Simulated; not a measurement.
# The self-interstitial Sr_i (8-fold void) in SrO (Fm-3m) at charge 0

Aim: the structure, spin and electronic states of Sr_i (8-fold void) in SrO (Fm-3m) with charge 0. The model is a cell of 54 host atoms with 1 Sr put in.

Calculated with an electronic-structure code; plane-wave PAW DFT, r2SCAN; relaxation and single points of a defect supercell.

**1. Set-up**

The cell holds 55 atoms: 28 Sr and 27 O. Cell: a = 10.947 Å, b = 10.947 Å, c = 10.947 Å, α = 60.0°, β = 60.0°, γ = 60.0°. It derives from SrO (space group Fm-3m). Nearest the centre at fractional (0.250, 0.250, 0.917): Sr55 at 0.00 Å, O26 at 2.23 Å, Sr1 at 2.23 Å, Sr11 at 2.23 Å, O20 at 2.23 Å, Sr23 at 2.23 Å, O8 at 2.23 Å, O30 at 2.23 Å.

As a file:

```xyz
55
Lattice="0.0000 7.7404 7.7404 7.7404 0.0000 7.7404 7.7404 7.7404 0.0000" Properties=species:S:1:pos:R:3 pbc="T T T"
Sr    2.5801    2.5801    2.5801
O     0.0000    0.0000    0.0000
Sr    5.1603    5.1603    2.5801
O     2.5801    2.5801    0.0000
Sr    7.7404    7.7404    2.5801
O     5.1603    5.1603    0.0000
Sr    5.1603    2.5801    5.1603
O     2.5801    0.0000    2.5801
Sr    7.7404    5.1603    5.1603
O     5.1603    2.5801    2.5801
Sr   10.3205    7.7404    5.1603
O     7.7404    5.1603    2.5801
Sr    7.7404    2.5801    7.7404
O     5.1603    0.0000    5.1603
Sr   10.3205    5.1603    7.7404
O     7.7404    2.5801    5.1603
Sr   12.9007    7.7404    7.7404
O    10.3205    5.1603    5.1603
Sr    2.5801    5.1603    5.1603
O     0.0000    2.5801    2.5801
Sr    5.1603    7.7404    5.1603
O     2.5801    5.1603    2.5801
Sr    7.7404   10.3205    5.1603
O     5.1603    7.7404    2.5801
Sr    5.1603    5.1603    7.7404
O     2.5801    2.5801    5.1603
Sr    7.7404    7.7404    7.7404
O     5.1603    5.1603    5.1603
Sr   10.3205   10.3205    7.7404
O     7.7404    7.7404    5.1603
Sr    7.7404    5.1603   10.3205
O     5.1603    2.5801    7.7404
Sr   10.3205    7.7404   10.3205
O     7.7404    5.1603    7.7404
Sr   12.9007   10.3205   10.3205
O    10.3205    7.7404    7.7404
Sr    2.5801    7.7404    7.7404
O     0.0000    5.1603    5.1603
Sr    5.1603   10.3205    7.7404
O     2.5801    7.7404    5.1603
Sr    7.7404   12.9007    7.7404
O     5.1603   10.3205    5.1603
Sr    5.1603    7.7404   10.3205
O     2.5801    5.1603    7.7404
Sr    7.7404   10.3205   10.3205
O     5.1603    7.7404    7.7404
Sr   10.3205   12.9007   10.3205
O     7.7404   10.3205    7.7404
Sr    7.7404    7.7404   12.9007
O     5.1603    5.1603   10.3205
Sr   10.3205   10.3205   12.9007
O     7.7404    7.7404   10.3205
Sr   12.9007   12.9007   12.9007
O    10.3205   10.3205   10.3205
Sr    9.0305    9.0305    3.8702
```

Screening for the image-charge correction: ε∞ = 3.86, ε0 = 21.43, computed on the host (DFPT, PBEsol, on the r2SCAN cell), and a cell off the functional's own equilibrium shifts the ionic part.

The cell's shortest repeat is 10.9 Å.

The run is spin-polarised, with the moment locked to 2 μB.

**2. Relaxation, r2SCAN**

Each atom starts 0.05 Å or so off its site in a random direction: a symmetric start keeps its symmetry, and would miss off-centre moves and Jahn–Teller distortions. Forces are taken at one point at (¼, ¼, ¼). The moment is locked at 2 μB to get this spin state; other moments, where tried, are runs of their own.

The input, q0_M2.relax/input.yaml:

```yaml
crystal:
  lattice:
    - [0.0, 2.58013597, 2.58013597]
    - [2.58013597, 0.0, 2.58013597]
    - [2.58013597, 2.58013597, 0.0]
  atoms:
    - { symbol: Sr, position: [0.5, 0.5, 0.5] }
    - { symbol: O, position: [0.0, 0.0, 0.0] }
  supercell: [3, 3, 3]
  defects: [{ interstitial: { symbol: Sr, position: [0.25, 0.25, 0.916667] } }]
basis:
  ecutwfc: 500
  xc_grid: 2
hamiltonian:
  xc: r2scan
  pseudopotentials: { kind: paw, paw: { folder: soft_1 } }
kpoints:
  mp_grid: { grid: [1, 1, 1], shift: [0.25, 0.25, 0.25] }
magnetization:
  spin_polarized: true
  initial_magnetization: 2
  spin_locking: { lock_magnetization: hard }
scf:
  occupations: { method: fixed }
  max_iter: 80
output:
  forces: true
  charged_corrections: { epsilon: 3.86, static_epsilon: 21.43 }
relax:
  f_tol: 0.02
  max_steps: 80
  random_displacement: { amplitude: 0.05, seed: 9654 }
checkpoint:
  write: "../q0_M2.relax.run"
  compress: false
  write_wavefunctions: true
  write_every: 100000
```

Started as:

```console
> dft run input.yaml --threads 8 --pin off --max-ram 15073MiB --backend cpu --events-out ev --progress --plain --runs-dir out
```

Numbers of over 12 decimals in the logs are rounded to 6 here.

The log of the run:

```text
[... repeated set-up lines and file paths are left out, and long positions are rounded to six places ...]
Warning: This run holds its total moment fixed (magnetization.spin_locking.lock_magnetization: hard) and mixes its density by anderson or broyden (scf.mixing.algorithm, typed or taken by auto). [...]
Engine: dft, aarch64-unknown-linux-gnu
Pseudopotentials: kind: paw
Pseudopotential: Sr, paw, valence charge 10, recommended cutoff 500 eV (meta_gga), soft_1/Sr.paw
Pseudopotential: O, paw, valence charge 6, recommended cutoff 500 eV (meta_gga), soft_1/O.paw
Functional definition: r2SCAN
  parameter k0 = 0.174
  parameter k1 = 0.065
  parameter a1 = 4.9479
  exchange = r2scan_x(k0 = k0, k1 = k1, a1 = a1)
  correlation = r2scan_c
Crystal: 55 atoms, lattice volume = 927.516 Å³
Basis set: ecut = 500 eV, 23505 PW (Γ), exchange–correlation on 160×160×160 points (8 copies of the dense FFT grid, shifted against one another)
Bands: 277, of which v1, the nominal top of the filled ones, is band 221 counted from 1 (220 counted from 0)
Symmetry: 1 space group operations
k-points: 1
Non-local potential: Sr, projectors of the file, l = 0: 3, l = 1: 2, l = 2: 2
Non-local potential: O, projectors of the file, l = 0: 2, l = 1: 2, l = 2: 1
PAW form: soft (Blöchl's): semilocal exchange-correlation on the pseudo side does not see the compensation charge
PAW frozen core: Sr, regenerated for the run's functional (the file was generated under x = pbe(κ = 0.804, μ = 0.219515), c = pbe(β = 0.066725))
PAW frozen core: O, regenerated for the run's functional (the file was generated under x = pbe(κ = 0.804, μ = 0.219515), c = pbe(β = 0.066725))
PAW one-centre angular grid: Sr, 302 points (default); XC on 160 Gauss nodes
PAW one-centre angular grid: O, 302 points (default); XC on 160 Gauss nodes
Initial density: superposition of atomic densities (chi_scale 0.1, normalization cell, long waves kept (reshape's long-wave potential 0.25 eV rms))
Starting moments: Σ|m| = 2 μB on 55 of 55 sites
Initial wavefunctions: pseudopotential atomic-orbital guess
Functional: x = r2scan, c = r2scan; τ floored in thin density (d = 2e-4 eV/Å³)
SCF iter   1: F=—  HF=-114984.693327 eV  |F-HF|=—  |Δ(HF+E_count)|=         —  Δρ=4.91e-2 (↑4.55e-2 ↓4.91e-2)  dr2=1.49e2  dr2_τ=1.33e0  dr2_m=1.44e-1  M=2.000 μB ∫|m|=2.080 μB  β_m=1.20  ethr=3.10e-3  ⟨swp⟩=10.0  Hψ=3258  notcnv=0  defer=104
preconditioner: auto → Resta (q_TF=auto, 2.411 Å⁻¹)  ε∞=3.3  [insulator: Δε(μ)=0.072 eV  Ē_g=15.714 eV  n_scr=228 (ndim 8)  ℏωp=23.8 eV  f_vac=0.000  ε∞_Penn≈3.3]
spin=Collinear: Resta preconditioning applied to the charge; magnetization (m = ρ↑ − ρ↓) channel mixes plain (no charge-response kernel on spin).
SCF iter   2: F=—  HF=-114967.845220 eV  |F-HF|=—  |Δ(HF+E_count)|=    1.68e1  Δρ=1.70e-2 (↑1.70e-2 ↓1.68e-2)  dr2=1.43e1  dr2_τ=5.96e-1  dr2_m=3.17e-1  M=2.000 μB ∫|m|=2.309 μB  β_m=1.20  ethr=3.10e-3  ⟨swp⟩=9.0  Hψ=1567  notcnv=0  defer=108  κ⁻¹=1.0e0(r=1)
SCF iter   3: F=—  HF=-114968.855817 eV  |F-HF|=—  |Δ(HF+E_count)|=    1.01e0  Δρ=1.10e-2 (↑1.08e-2 ↓1.10e-2)  dr2=6.25e0  dr2_τ=4.53e-2  dr2_m=2.51e-2  M=2.000 μB ∫|m|=2.211 μB  β_m=1.20  ethr=3.10e-3  ⟨swp⟩=4.5  Hψ=931  notcnv=0  defer=109  κ⁻¹=2.6e-2(r=2)
SCF iter   4: F=—  HF=-114969.909886 eV  |F-HF|=—  |Δ(HF+E_count)|=    1.05e0  Δρ=5.88e-3 (↑5.88e-3 ↓5.84e-3)  dr2=1.42e0  dr2_τ=1.39e-2  dr2_m=1.04e-2  M=2.000 μB ∫|m|=2.114 μB  β_m=1.20  ethr=1.41e-3  ⟨swp⟩=5.0  Hψ=788  notcnv=0  defer=108  κ⁻¹=7.9e-3(r=3)
SCF iter   5: F=—  HF=-114970.285455 eV  |F-HF|=—  |Δ(HF+E_count)|=   3.76e-1  Δρ=2.86e-3 (↑2.72e-3 ↓2.86e-3)  dr2=3.70e-1  dr2_τ=3.98e-3  dr2_m=1.22e-3  M=2.000 μB ∫|m|=2.092 μB  β_m=1.20  ethr=3.22e-4  ⟨swp⟩=4.5  Hψ=887  notcnv=0  defer=108  κ⁻¹=9.0e-4(r=4)
SCF iter   6: F=—  HF=-114970.290216 eV  |F-HF|=—  |Δ(HF+E_count)|=   4.76e-3  Δρ=1.58e-3 (↑1.50e-3 ↓1.58e-3)  dr2=6.41e-2  dr2_τ=1.23e-3  dr2_m=2.87e-3  M=2.000 μB ∫|m|=2.097 μB  β_m=1.20  ethr=8.37e-5  ⟨swp⟩=5.5  Hψ=711  notcnv=0  defer=108  κ⁻¹=5.6e-4(r=5)
SCF iter   7: F=—  HF=-114970.312534 eV  |F-HF|=—  |Δ(HF+E_count)|=   2.23e-2  Δρ=6.96e-4 (↑6.66e-4 ↓6.96e-4)  dr2=1.50e-2  dr2_τ=2.33e-4  dr2_m=5.29e-5  M=2.000 μB ∫|m|=2.104 μB  β_m=1.20  ethr=1.45e-5  ⟨swp⟩=5.0  Hψ=985  notcnv=0  defer=108  κ⁻¹=4.9e-5(r=6)
SCF iter   8: F=—  HF=-114970.314541 eV  |F-HF|=—  |Δ(HF+E_count)|=   2.01e-3  Δρ=4.14e-4 (↑4.14e-4 ↓4.11e-4)  dr2=4.02e-3  dr2_τ=8.09e-5  dr2_m=2.39e-5  M=2.000 μB ∫|m|=2.104 μB  β_m=1.20  ethr=3.40e-6  ⟨swp⟩=5.0  Hψ=777  notcnv=0  defer=108  κ⁻¹=1.7e-5(r=7)
SCF iter   9: F=—  HF=-114970.318682 eV  |F-HF|=—  |Δ(HF+E_count)|=   4.14e-3  Δρ=1.02e-4 (↑9.97e-5 ↓1.02e-4)  dr2=1.96e-4  dr2_τ=7.29e-6  dr2_m=4.85e-6  M=2.000 μB ∫|m|=2.102 μB  β_m=1.20  ethr=9.09e-7  ⟨swp⟩=3.0  Hψ=1179  notcnv=0  defer=108  κ⁻¹=1.8e-6(r=8)
SCF iter  10: F=—  HF=-114970.318800 eV  |F-HF|=—  |Δ(HF+E_count)|=   1.18e-4  Δρ=6.07e-5 (↑6.07e-5 ↓6.02e-5)  dr2=5.35e-5  dr2_τ=2.05e-6  dr2_m=2.31e-7  M=2.000 μB ∫|m|=2.102 μB  β_m=1.20  ethr=4.44e-8  ⟨swp⟩=2.5  Hψ=841  notcnv=0  defer=108  κ⁻¹=5.6e-6(r=8)
SCF iter  11: F=—  HF=-114970.318842 eV  |F-HF|=—  |Δ(HF+E_count)|=   4.21e-5  Δρ=3.22e-5 (↑3.22e-5 ↓3.07e-5)  dr2=1.44e-5  dr2_τ=5.74e-7  dr2_m=1.07e-7  M=2.000 μB ∫|m|=2.102 μB  β_m=1.20  ethr=1.21e-8  ⟨swp⟩=2.5  Hψ=734  notcnv=0  defer=108  κ⁻¹=2.2e-6(r=8)
SCF iter  12: F=-114970.318858 eV  HF=-114970.318858 eV  |F-HF|=4.28e-7  |Δ(HF+E_count)|=   1.55e-5  Δρ=6.19e-6 (↑6.19e-6 ↓6.12e-6)  dr2=7.21e-7  dr2_τ=2.76e-8  dr2_m=1.81e-8  M=2.000 μB ∫|m|=2.101 μB  ethr=2.26e-9  ⟨swp⟩=5.5  Hψ=1548  notcnv=0
SCF 1 converged in 12 iterations: F = -114970.318858 eV  dr2 = 7.21e-7
  greatest PAW one-centre occupation: 0.990 electrons in one spin orbital (limit 2), on the Sr atom at site 54 (counted from 0), in its partial waves of l = 0
relax step   1: F+E_penalty+E_count = -114970.31885827 eV  Δ(F+E_penalty+E_count) = +0.000e0 eV  max|allowed force component| = 7.644e0 eV/Å  Δτ_max = 0.0000 Å  (12 SCF iters, dr2 threshold 1.00e-5 eV, accepted)
[... the SCF cycles and remarks between the steps are left out from here to the last step ...]
relax step   2: F+E_penalty+E_count = -114975.41629925 eV  Δ(F+E_penalty+E_count) = -5.097e0 eV  max|allowed force component| = 3.051e0 eV/Å  Δτ_max = 0.1949 Å  (9 SCF iters, dr2 threshold 1.00e-4 eV, accepted)
relax step   3: F+E_penalty+E_count = -114977.99922091 eV  Δ(F+E_penalty+E_count) = -2.583e0 eV  max|allowed force component| = 8.408e-1 eV/Å  Δτ_max = 0.2000 Å  (9 SCF iters, dr2 threshold 1.00e-4 eV, accepted)
relax step   4: F+E_penalty+E_count = -114978.31359544 eV  Δ(F+E_penalty+E_count) = -3.144e-1 eV  max|allowed force component| = 6.486e-2 eV/Å  Δτ_max = 0.1077 Å  (8 SCF iters, dr2 threshold 5.37e-5 eV, accepted)
relax step   5: F+E_penalty+E_count = -114978.31749949 eV  Δ(F+E_penalty+E_count) = -3.904e-3 eV  max|allowed force component| = 3.169e-2 eV/Å  Δτ_max = 0.0099 Å  (9 SCF iters, accepted)
relax step   6: F+E_penalty+E_count = -114978.31436767 eV  Δ(F+E_penalty+E_count) = +3.132e-3 eV  max|allowed force component| = 2.607e-1 eV/Å  Δτ_max = 0.0371 Å  (9 SCF iters, rejected (line search))
SCF iter   1: F=—  HF=-114978.302547 eV  |F-HF|=—  |Δ(HF+E_count)|=         —  Δρ=4.55e-4 (↑4.55e-4 ↓4.18e-4)  dr2=7.57e-3  dr2_τ=1.21e-2  dr2_m=6.41e-5  M=2.000 μB ∫|m|=2.192 μB  β_m=1.20  ethr=1.47e-5  ⟨swp⟩=7.0  Hψ=1387  notcnv=0  defer=107
SCF iter   2: F=—  HF=-114978.316975 eV  |F-HF|=—  |Δ(HF+E_count)|=   1.44e-2  Δρ=2.85e-4 (↑2.79e-4 ↓2.85e-4)  dr2=2.83e-3  dr2_τ=2.57e-5  dr2_m=2.19e-6  M=2.000 μB ∫|m|=2.193 μB  β_m=1.20  ethr=1.71e-6  ⟨swp⟩=2.0  Hψ=1039  notcnv=0  defer=107  κ⁻¹=1.0e0(r=1)
SCF iter   3: F=—  HF=-114978.316510 eV  |F-HF|=—  |Δ(HF+E_count)|=   4.65e-4  Δρ=1.56e-4 (↑1.53e-4 ↓1.56e-4)  dr2=5.79e-4  dr2_τ=5.54e-6  dr2_m=1.03e-6  M=2.000 μB ∫|m|=2.194 μB  β_m=1.20  ethr=6.41e-7  ⟨swp⟩=3.0  Hψ=1000  notcnv=0  defer=107  κ⁻¹=7.3e-2(r=2)
SCF iter   4: F=—  HF=-114978.316492 eV  |F-HF|=—  |Δ(HF+E_count)|=   1.80e-5  Δρ=7.05e-5 (↑7.05e-5 ↓6.93e-5)  dr2=9.97e-5  dr2_τ=1.55e-6  dr2_m=9.00e-8  M=2.000 μB ∫|m|=2.193 μB  β_m=1.20  ethr=1.31e-7  ⟨swp⟩=2.5  Hψ=839  notcnv=0  defer=107  κ⁻¹=4.4e-3(r=3)
SCF iter   5: F=—  HF=-114978.318292 eV  |F-HF|=—  |Δ(HF+E_count)|=   1.80e-3  Δρ=2.92e-5 (↑2.84e-5 ↓2.92e-5)  dr2=2.20e-5  dr2_τ=2.76e-7  dr2_m=7.63e-8  M=2.000 μB ∫|m|=2.193 μB  β_m=1.20  ethr=2.26e-8  ⟨swp⟩=2.0  Hψ=891  notcnv=0  defer=106  κ⁻¹=4.9e-4(r=4)
SCF iter   6: F=—  HF=-114978.318295 eV  |F-HF|=—  |Δ(HF+E_count)|=   3.06e-6  Δρ=8.81e-6 (↑8.81e-6 ↓8.76e-6)  dr2=2.33e-6  dr2_τ=3.22e-8  dr2_m=6.10e-8  M=2.000 μB ∫|m|=2.193 μB  β_m=1.20  ethr=4.99e-9  ⟨swp⟩=2.0  Hψ=838  notcnv=0  defer=106  κ⁻¹=1.3e-4(r=5)
SCF iter   7: F=—  HF=-114978.318295 eV  |F-HF|=—  |Δ(HF+E_count)|=   5.25e-7  Δρ=4.74e-6 (↑4.74e-6 ↓4.73e-6)  dr2=7.11e-7  dr2_τ=9.54e-9  dr2_m=2.68e-9  M=2.000 μB ∫|m|=2.193 μB  β_m=1.20  ethr=5.28e-10  ⟨swp⟩=2.0  Hψ=845  notcnv=0  defer=106  κ⁻¹=1.9e-5(r=6)
SCF iter   8: F=—  HF=-114978.318295 eV  |F-HF|=—  |Δ(HF+E_count)|=   1.58e-7  Δρ=2.01e-6 (↑1.99e-6 ↓2.01e-6)  dr2=9.48e-8  dr2_τ=1.56e-9  dr2_m=1.80e-9  M=2.000 μB ∫|m|=2.193 μB  β_m=1.20  ethr=2.26e-11  ⟨swp⟩=3.0  Hψ=2048  notcnv=0  κ⁻¹=4.3e-6(r=7)
SCF iter   9: F=-114978.318295 eV  HF=-114978.318295 eV  |F-HF|=2.18e-9  |Δ(HF+E_count)|=   1.29e-8  Δρ=1.04e-6 (↑1.04e-6 ↓1.03e-6)  dr2=2.42e-8  dr2_τ=3.89e-10  dr2_m=2.43e-10  M=2.000 μB ∫|m|=2.193 μB  ethr=2.15e-11  ⟨swp⟩=3.5  Hψ=1446  notcnv=0
SCF 7 converged in 9 iterations: F = -114978.318295 eV  dr2 = 2.42e-8
relax step   7: F+E_penalty+E_count = -114978.31829536 eV  Δ(F+E_penalty+E_count) = -7.959e-4 eV  max|allowed force component| = 1.835e-2 eV/Å  Δτ_max = 0.0077 Å  (9 SCF iters, accepted)
NSCF: frozen V_eff on 1 k-points
the band table was solved once a step of the walk had ended and its energy, with any forces and stress, was formed, with the checks that follow a solve (2939 applications of the Hamiltonian). They found nothing against the state; [...]
iter 1 solved again at ethr=5.50e-12 eV; its pass at ethr=3.10e-3 eV (dr2=2.43e-8 eV) is discarded
SCF iter   1: F=—  HF=-114978.318295 eV  |F-HF|=—  |Δ(HF+E_count)|=         —  Δρ=1.04e-6 (↑1.04e-6 ↓1.03e-6)  dr2=2.42e-8  dr2_τ=3.88e-10  dr2_m=2.43e-10  M=2.000 μB ∫|m|=2.193 μB  β_m=1.20  ethr=5.50e-12  ⟨swp⟩=3.0  Hψ=1995  notcnv=0
SCF iter   2: F=-114978.318295 eV  HF=-114978.318295 eV  |F-HF|=3.52e-9  |Δ(HF+E_count)|=   1.62e-9  Δρ=7.63e-7 (↑7.58e-7 ↓7.63e-7)  dr2=1.34e-8  dr2_τ=2.00e-10  dr2_m=1.67e-11  M=2.000 μB ∫|m|=2.193 μB  ethr=5.47e-12  ⟨swp⟩=2.5  Hψ=1006  notcnv=0
SCF 8 converged in 2 iterations: F = -114978.318295 eV  dr2 = 1.34e-8
NSCF: frozen V_eff on 1 k-points
the band table was solved once a step of the walk had ended and its energy, with any forces and stress, was formed, with the checks that follow a solve (1954 applications of the Hamiltonian). They found nothing against the state; [...]
SCF converged after 2 iterations
Stability not checked: this state was not tested for a lower state beside it, because the mixer in use, unlike msr1, does not test its closes by its own steps (another_mixer; see scf.mixing.algorithm and scf.lower_state_search)
Magnetization: 2.0000 μB (222.0000 up, 220.0000 down)
Absolute magnetization: 2.1813 μB (∫|ρ↑−ρ↓|, with the PAW one-centre terms)
Spin contamination: 0.0014 ħ² per cell (⟨S²⟩ above its minimum at these occupations)
Per-site moments (μB) at R_I (Å): [(0.031288, 0.981882), (-0.00255627, 0.981909), (0.014390, 1.051864), [... 52 left out ...]
Free energy (F): -114978.318295 eV
Harris-Foulkes:  -114978.318295 eV  (|F-HF|=3.52e-9)
Internal energy: -114978.318295 eV  (E = F + TS)
E sigma→0 (E₀):  -114978.318295 eV
Fermi energy:    11.860679 (↑ 11.860679, ↓ 7.779718) eV
--- Per-component energies (eV) ---
  E_band       = -1849.488534
  E_kinetic    = 11225.800584
  E_local      = -24354.234284  (includes V_loc(G=0)·N_el)
  E_nonlocal   = 7901.806952
  E_hartree    = 6497.540184
  E_xc         = -6604.296684
  E_vxc        = -7632.103103  (∫ρ·V_xc dr)
  E_paw        = -80372.750311  (= ΣΔE_a)
  E_vpaw       = -2421.071818  (= ΣTr[D̂ρ^β])
  E_aug_tail   = 0.007433  (compensation charges beyond the density's cutoff)
  E_vtau       = 435.225643  (kinetic-family band-sum trace: ∫τ·v_τ [+ j·A + Jᵃ·Aᵃ] dr)
  E_ewald      = -29267.240745
  E_core_change = -4.951424  (= ΣΔE_core)
  E_smearing   = -0.000000  (= −TS)
  E_closure    = -0.000000  (closes the sum)
  Σ components = -114978.318295   (vs F -114978.318295, Δ=0.00e0)
--- Forces (eV/Å), atoms counted from 1 ---
  atom   1  Sr    -0.01126284    -0.01833000     0.01120729
  atom   2  O      0.00276216     0.00143125    -0.00238198
  [... 2 atoms left out ...]
  atom   5  Sr     0.00767898     0.01068383     0.00331837
  [... 2 atoms left out ...]
  atom   8  O      0.00730121     0.00067006    -0.00279611
  [... 1 atom left out ...]
  atom  10  O     -0.00098492    -0.00407995     0.00373123
  atom  11  Sr    -0.00747608     0.01515517    -0.00918743
  [... 8 atoms left out ...]
  atom  20  O     -0.00302357     0.00505267    -0.00709751
  [... 2 atoms left out ...]
  atom  23  Sr     0.00900663    -0.00697655    -0.00272921
  [... 2 atoms left out ...]
  atom  26  O      0.00322365     0.00175210     0.00483565
  [... 3 atoms left out ...]
  atom  30  O     -0.00547439    -0.00419220     0.01012208
  [... 24 atoms left out ...]
  atom  55  Sr     0.01674537     0.00934041    -0.00699687
  max |Σ_I F_I| component: 6.52e-3 eV/Å
--- Band table (eV) ---
  k-point 0 ↑: bands = ["-26.3959", "-25.9217", "-25.9190", "-25.9171", [... 269 left out ...] "15.9712", "15.9724", "15.9732", "16.0610"]
  k-point 0 ↓: bands = ["-26.3323", "-25.8803", "-25.8761", "-25.8743", [... 269 left out ...] "16.0435", "16.0448", "16.1041", "16.1068"]
--- Relaxed structure (7 steps of the walk, 6 accepted, 0 SCFs on fresh bases) ---
  F+E_penalty+E_count = -114978.31829536 eV   max|allowed force component| = 1.835e-2 eV/Å
  atoms:
    - { symbol: Sr, position: [0.150364, 0.149959, 0.217618] }
    - { symbol: O, position: [-0.002093, -0.002224, -0.000830] }
    [... 2 atoms left out ...]
    - { symbol: Sr, position: [0.149947, 0.150131, 0.816014] }
    [... 2 atoms left out ...]
    - { symbol: O, position: [-0.008366, 0.336485, 0.002312] }
    [... 1 atom left out ...]
    - { symbol: O, position: [-0.002089, 0.333389, 0.338723] }
    - { symbol: Sr, position: [0.149999, 0.551148, 0.816306] }
    [... 8 atoms left out ...]
    - { symbol: O, position: [0.336633, -0.008331, 0.002544] }
    [... 2 atoms left out ...]
    - { symbol: Sr, position: [0.551080, 0.149856, 0.816584] }
    [... 2 atoms left out ...]
    - { symbol: O, position: [0.336422, 0.336118, 0.002964] }
    [... 3 atoms left out ...]
    - { symbol: O, position: [0.336066, 0.336220, 0.658042] }
    [... 24 atoms left out ...]
    - { symbol: Sr, position: [0.249851, 0.249869, 0.916226] }
```

The job ended after 7.7 min (8 threads of Arm Neoverse N1, shared host; peak memory 4 GiB).

Step by step:

```
step  energy less that of the first step (eV)  largest force component (eV/Å)
   1                                   0.0000                          7.6438
   2                                  -5.0974                          3.0512
   3                                  -7.6804                          0.8408
   4                                  -7.9947                          0.0649
   5                                  -7.9986                          0.0317
   6                                  -7.9955                          0.2607
   7                                  -7.9994                          0.0183
```

Relaxation step 6 was tried and not accepted.

The atoms that moved most (Å, from the sites as typed, ahead of the random displacement, the mean shift of all atoms taken out):

```
atom      dx      dy      dz  length
 Sr1   0.264   0.267  -0.259   0.456
 Sr5  -0.263  -0.265  -0.261   0.456
Sr11   0.263  -0.262   0.263   0.455
Sr23  -0.261   0.264   0.261   0.454
  O8   0.041  -0.048  -0.044   0.078
 O20  -0.046   0.044  -0.043   0.076
 O30  -0.045  -0.047   0.040   0.076
 O26   0.044   0.045   0.041   0.075
```

The largest force component ends at 0.0183 eV/Å, within the tolerance of 0.02 eV/Å. The energy fell by 8.00 eV, counted from the randomly displaced start.

Neighbours of Sr55 at the end:

```
atom  distance (Å)
 O30         2.308
 O20         2.308
  O8         2.308
 O26         2.320
 Sr5         2.680
Sr23         2.692
Sr11         2.693
 Sr1         2.694
```

[end of part 1 of 2]

[Logs are printed without paths, hosts, clocks, repeated set-up lines and the standing remarks that a program may print on its own settings, such as how far it seeks lower states.]

[Hosts, paths, dates, database ids (printed as entryN), source tags and the programs' standing remarks are cut or masked in the printed files.]

[A defect's name tells the site on which it was built; relaxed atoms can leave that site.]

[For some hosts the program warned that the k-mesh of the response run may be too coarse for force constants and the static dielectric constant; such warnings are not shown here.]
